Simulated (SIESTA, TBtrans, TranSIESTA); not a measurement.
# Green-function transport: 1,7-heptanedithiolate between two Au chains

The experiment to be met: the medium class of break-junction conductances of alkanedithiols on gold decays with β = 0.94 ± 0.05 per methylene group (Charge transport in single Au|alkanedithiol|Au junctions (2008), arXiv 0802.2407). Which level of theory is enough for the transmission of 1,7-heptanedithiolate between two Au chains? The current runs along the third cell vector; the first and last atoms are layers of the leads.

Method: PBE, numerical atomic orbitals (DZP), PseudoDojo norm-conserving files converted to PSML; other levels are named step by step, in the first sound run; inputs show where later runs differ, in SIESTA 5.4.2, TranSIESTA 5.4.2 and TBtrans 5.4.2.

## 1. Starting point

The cell holds 33 atoms: 10 Au, 2 S, 14 H and 7 C. Cell: a = 10.322 Å, b = 11.770 Å, c = 36.620 Å, α = 90.0°, β = 90.0°, γ = 90.0°. Regions: left electrode layer, 3 atoms (3 Au); scattering region, 27 atoms (4 Au, 2 S, 14 H and 7 C); right electrode layer, 3 atoms (3 Au). Vacuum lies along a and b. The structure's axis is c.

As a file:

```xyz
33
Lattice="10.3218 0.0000 0.0000 0.0000 11.7702 0.0000 0.0000 0.0000 36.6205" Properties=species:S:1:pos:R:3
Au    5.1609    5.8851    1.3000
Au    5.1609    5.8851    3.9000
Au    5.1609    5.8851    6.5000
Au    5.1609    5.8851    9.1000
Au    5.1609    5.8851   11.7000
S     3.6741    4.9271   13.2474
H     4.9495    3.2578   14.4052
C     4.1037    3.8965   14.6791
H     3.2500    3.2500   14.9062
H     5.3033    5.4173   15.6445
C     4.4532    4.7660   15.8837
H     3.6053    5.4142   16.1390
H     5.6562    3.2525   16.8499
C     4.8082    3.9026   17.0973
H     3.9616    3.2504   17.3442
H     6.0083    5.4166   18.0637
C     5.1609    4.7653   18.3102
H     4.3135    5.4166   18.5567
H     6.3602    3.2504   19.2763
C     5.5136    3.9026   19.5232
H     4.6655    3.2525   19.7705
H     6.7165    5.4142   20.4815
C     5.8686    4.7660   20.7368
H     5.0185    5.4173   20.9759
H     7.0718    3.2500   21.7143
C     6.2181    3.8965   21.9414
H     5.3723    3.2578   22.2152
S     6.6477    4.9271   23.3731
Au    5.1609    5.8851   24.9205
Au    5.1609    5.8851   27.5205
Au    5.1609    5.8851   30.1205
Au    5.1609    5.8851   32.7205
Au    5.1609    5.8851   35.3205
```

## 2. The electrode

First the electrode alone: a periodic run of one principal layer, saved for the self-energies. Its Fermi level is the reference for all that follows.

Input file ELEC.fdf:

```
SystemLabel ELEC
NumberOfAtoms 3
NumberOfSpecies 4
%block ChemicalSpeciesLabel
  1 79 Au
  2 16 S
  3 1 H
  4 6 C
%endblock ChemicalSpeciesLabel
LatticeConstant 1.0 Ang
%block LatticeVectors
  10.321802 0.000000 0.000000
  0.000000 11.770167 0.000000
  0.000000 0.000000 7.800000
%endblock LatticeVectors
AtomicCoordinatesFormat Ang
%block AtomicCoordinatesAndAtomicSpecies
  5.160901 5.885083 1.300000 1
  5.160901 5.885083 3.900000 1
  5.160901 5.885083 6.500000 1
%endblock AtomicCoordinatesAndAtomicSpecies
XC.Functional GGA
XC.Authors PBE
PAO.BasisSize DZP
PAO.EnergyShift 0.01 Ry
PAO.SplitNorm 0.15
Mesh.Cutoff 300 Ry
ElectronicTemperature 300 K
Spin non-polarized
MaxSCFIterations 200
SCF.MustConverge true
SCF.DM.Tolerance 0.0001
SCF.H.Tolerance 0.001 eV
SCF.Mixer.Method Pulay
SCF.Mixer.Weight 0.1
SCF.Mixer.History 10
WriteMullikenPop 1
%block kgrid.MonkhorstPack
  1 0 0 0.0
  0 1 0 0.0
  0 0 40 0.0
%endblock kgrid.MonkhorstPack
Diag.ParallelOverK true
TS.HS.Save true
TS.DE.Save true
```

Run with:

```sh
$ OMP_NUM_THREADS=1 mpirun -n 4 siesta ELEC.fdf > dzp.lead.out
```

Log:

```text
[set-up: chosen lines alone; mixer, timer, moment and ruler lines and repeats of a warning are left out throughout]
                           *  WELCOME TO SIESTA  *
reinit: Reading from file ELEC.fdf
reinit: System Label: ELEC
Semicore shell(s) with  8 electrons included in the valence for Au
%block PAO.Basis                 # Define Basis set
# WARNING: This information might be incomplete!
Au                    5                    # Species label, number of l-shells
 n=5   0   1                         # n, l, Nzeta
   2.437
   1.000
 n=6   0   2                         # n, l, Nzeta
   6.130      4.444
   1.000      1.000
 n=5   1   1                         # n, l, Nzeta
   2.867
   1.000
 n=6   1   1                         # n, l, Nzeta
   6.130
   1.000
 n=5   2   2                         # n, l, Nzeta
   4.668      3.122
   1.000      1.000
S                     2                    # Species label, number of l-shells
 n=3   0   2                         # n, l, Nzeta
   4.449      3.085
   1.000      1.000
 n=3   1   2 P   1                   # n, l, Nzeta, Polarization, NzetaPol
   5.501      3.851
   1.000      1.000
H                     1                    # Species label, number of l-shells
 n=1   0   2 P   1                   # n, l, Nzeta, Polarization, NzetaPol
   5.233      3.529
   1.000      1.000
C                     2                    # Species label, number of l-shells
 n=2   0   2                         # n, l, Nzeta
   4.484      3.048
   1.000      1.000
 n=2   1   2 P   1                   # n, l, Nzeta, Polarization, NzetaPol
   5.436      3.692
   1.000      1.000
%endblock PAO.Basis
siesta: System type = chain
initatomlists: Number of atoms, orbitals, and projectors:      3    57    75
redata: Spin configuration                          = none
redata: Mesh Cutoff                                 =   300.0000 Ry
redata: Max. number of SCF Iter                     =      200
Total number of electrons:    57.000000
siesta: k-grid: Number of k-points = 21
Attempting to read DM from file... Failed...
InitMesh: MESH = 108 x 128 x 90 = 1244160
InitMesh: Mesh cutoff (required, used) =   300.000   302.579 Ry
[...]
iscf     Eharris(eV)        E_KS(eV)     FreeEng(eV)     dDmax    Ef(eV) dHmax(eV)
   scf:    1   -12036.652013   -12069.793272   -12069.800779  2.848634 -1.172454 18.834907
   scf:    2   -12085.591149   -12078.174000   -12078.185435  0.502006 -2.389353 13.341413
   scf:    3   -12088.146309   -12086.633554   -12086.642164  1.531389 -5.410050  0.912863
   scf:    4   -12086.679925   -12086.686992   -12086.702863  0.134724 -5.177578  0.360599
   scf:    5   -12086.693396   -12086.691430   -12086.706807  0.034752 -5.293709  0.046203
   scf:    6   -12086.691382   -12086.691406   -12086.706808  0.000454 -5.296817  0.051760
   scf:    7   -12086.690988   -12086.691283   -12086.706975  0.008827 -5.286007  0.012862
   scf:    8   -12086.691363   -12086.691324   -12086.706983  0.001238 -5.288479  0.003623
mix: Pulay -- inversion failed, > SVD [rank/size] 4 / 7
   scf:    9   -12086.691336   -12086.691330   -12086.706984  0.000157 -5.288752  0.002276
   scf:   10   -12086.691332   -12086.691331   -12086.706984  0.000036 -5.288814  0.002014
   scf:   11   -12086.691333   -12086.691332   -12086.706984  0.000035 -5.288874  0.001748
   scf:   12   -12086.691339   -12086.691336   -12086.706984  0.000112 -5.289027  0.000921
   scf:   13   -12086.691342   -12086.691339   -12086.706984  0.000121 -5.289271  0.000011
   scf:   14   -12086.691339   -12086.691339   -12086.706984  0.000000 -5.289269  0.000007
SCF Convergence by DM+H criterion
max |DM_out - DM_in|         :     0.0000004351
max |H_out - H_in|      (eV) :     0.0000069632
SCF cycle converged after 14 iterations
[...]
siesta: E_KS(eV) =           -12086.6913
[...]
Max    0.000001    constrained
[...]
siesta: Final energy (eV):
siesta:  Band Struct. =   -1939.435577
siesta:       Kinetic =    3495.394013
siesta:       Hartree =    9754.893611
siesta:         Edftu =       0.000000
siesta:       Eso     =       0.000000
siesta:    Ext. field =       0.000000
siesta:         Exch. =   -2005.524941
siesta:         Corr. =    -120.420165
siesta:     Bulk bias =       0.000000
siesta:   Exch.-corr. =   -2125.945106
siesta:  Ion-electron =  -23419.855502
siesta:       Ion-ion =     208.821644
siesta:       Ekinion =       0.000000
siesta: D3 dispersion =       0.000000
siesta:         Total =  -12086.691339
siesta:         Fermi =      -5.289269
[...]
WARNING: BASIS_ENTHALPY and BASIS_HARRIS_ENTHALPY files are deprecated. They will be removed in future releases.
[...]
Mulliken Atomic Populations:
Atom #   charge [q] valence [e]  Species
     1     0.000000   19.000000  Au
     2    -0.000000   19.000000  Au
     3    -0.000000   19.000000  Au
--------------------
 Total     0.000000
[...]
Job completed
Job completed
```

Run time: 4.2 s. Hardware: 4 MPI ranks of Arm Neoverse V2, shared host; peak memory 0.83 GiB.

This step gave:

```yaml
free_energy: -12086.7070 eV
fermi_energy: -5.289 eV
orbitals: 57
largest_coupling_past_the_next_principal_layer: 0 eV
```

SIESTA lists orbital radii in bohr. The longest on the lead's atoms, 6.13 bohr, is 3.24 Å, so two such orbitals overlap up to 6.49 Å; the nearest atoms of layers two apart are 10.40 Å apart. The projectors of the pseudopotentials let the Hamiltonian reach a little farther than the overlap.

The open system couples each principal layer to its neighbours alone. The stored Hamiltonian has no element past the next layer.

[end of part 1 of 5]

[Logs are printed without paths, hosts, clocks, repeated set-up lines and the standing remarks that a program may print on its own settings, such as how far it seeks lower states.]

[Hosts, paths, dates, database ids (printed as entryN), source tags and the programs' standing remarks are cut or masked in the printed files.]

[The hand estimate by Mott's formula is printed only where it lies within 25 % of the full integral.]
